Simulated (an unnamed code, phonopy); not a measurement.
# BP: free energy at 0 K against volume, fitted and tested on a withheld row

System: BP, 1 B and 1 P in the cell, space group F-43m. From the study “Grüneisen parameters and expansion of BP (F-43m)”.

Method: DFT PBE, scalar-relativistic, plane waves, PAW (unnamed code). Settings shared by all rows: cutoff 420 eV.

Computed values, one withheld:

```
volume (Å³/atom)  free energy at 0 K (meV/atom)
          11.409                           9.58
          11.585                           3.74
          11.762                           0.80
          11.938                           0.58
          12.115                           2.88
           12.35                              ?
```

Q: What free energy at 0 K should the row at volume = 12.35 Å³/atom hold? Fit a suitable law to the other rows.

**Law.** Energy against volume follows the Birch–Murnaghan form, which is a polynomial in the Eulerian strain: second order (which fixes B′ at 4), a parabola in t = (V/11.938)^(−2/3) − 1. In symbols, E = c0 + c1 t + c2 t², with free energy at 0 K in meV/atom.

**Fit.** Least squares on 5 rows gives c0 = 0.57885, c1 = -107.991 and c2 = 13084.2.

```
volume (Å³/atom)           t  computed    fit  computed − fit
          11.409    0.030677      9.58  9.579           0.001
          11.585    0.020212      3.74  3.741          -0.001
          11.762   0.0099509      0.80  0.800           0.000
          11.938           0      0.58  0.579           0.001
          12.115  -0.0097639      2.88  2.881          -0.001
```

The slope vanishes at t = 0.004127, so the minimum lies at V = 11.938 × (1 + t)^(−3/2) = 11.86 Å³/atom. There B = V d²E/dV² = (4/9)(1 + t)² (d²E/dt²) / V = 158 GPa.

**Prediction.** At volume = 12.35 Å³/atom, t = -0.022366, so the law predicts 9.539 meV/atom. The computed value is 9.56 meV/atom, 0.021 above the prediction. The row lies beyond the fitted rows, so this is an extrapolation.

Wall times in the study that this comes from, which may hold more runs than are used here (unnamed code, PBE, BP, 2 atoms, cutoff 420 eV), all on 2 threads of Intel Xeon 6975P-C (Granite Rapids), shared host:

| run | k-mesh | q-mesh | runs | wall time |
| --- | --- | --- | --- | --- |
| SCF | 6×6×6 | – | 1 | 0.23 s |
| cell relaxation | 10×10×10 | – | 1 | 1.9 s |
| cell relaxation | 12×12×12 | – | 1 | 1.9 s |
| DFPT phonons | 12×12×12 | 4×4×4 | 6 | 62 to 65 s each |
| SCF | 12×12×12 | – | 5 | 0.46 to 0.58 s each |

[Logs are printed without paths, hosts, clocks, repeated set-up lines and the standing remarks that a program may print on its own settings, such as how far it seeks lower states.]

[Hosts, paths, dates, database ids (printed as entryN), source tags and the programs' standing remarks are cut or masked in the printed files.]

[A step with changed settings may run another functional than the one named; its input shows which.]
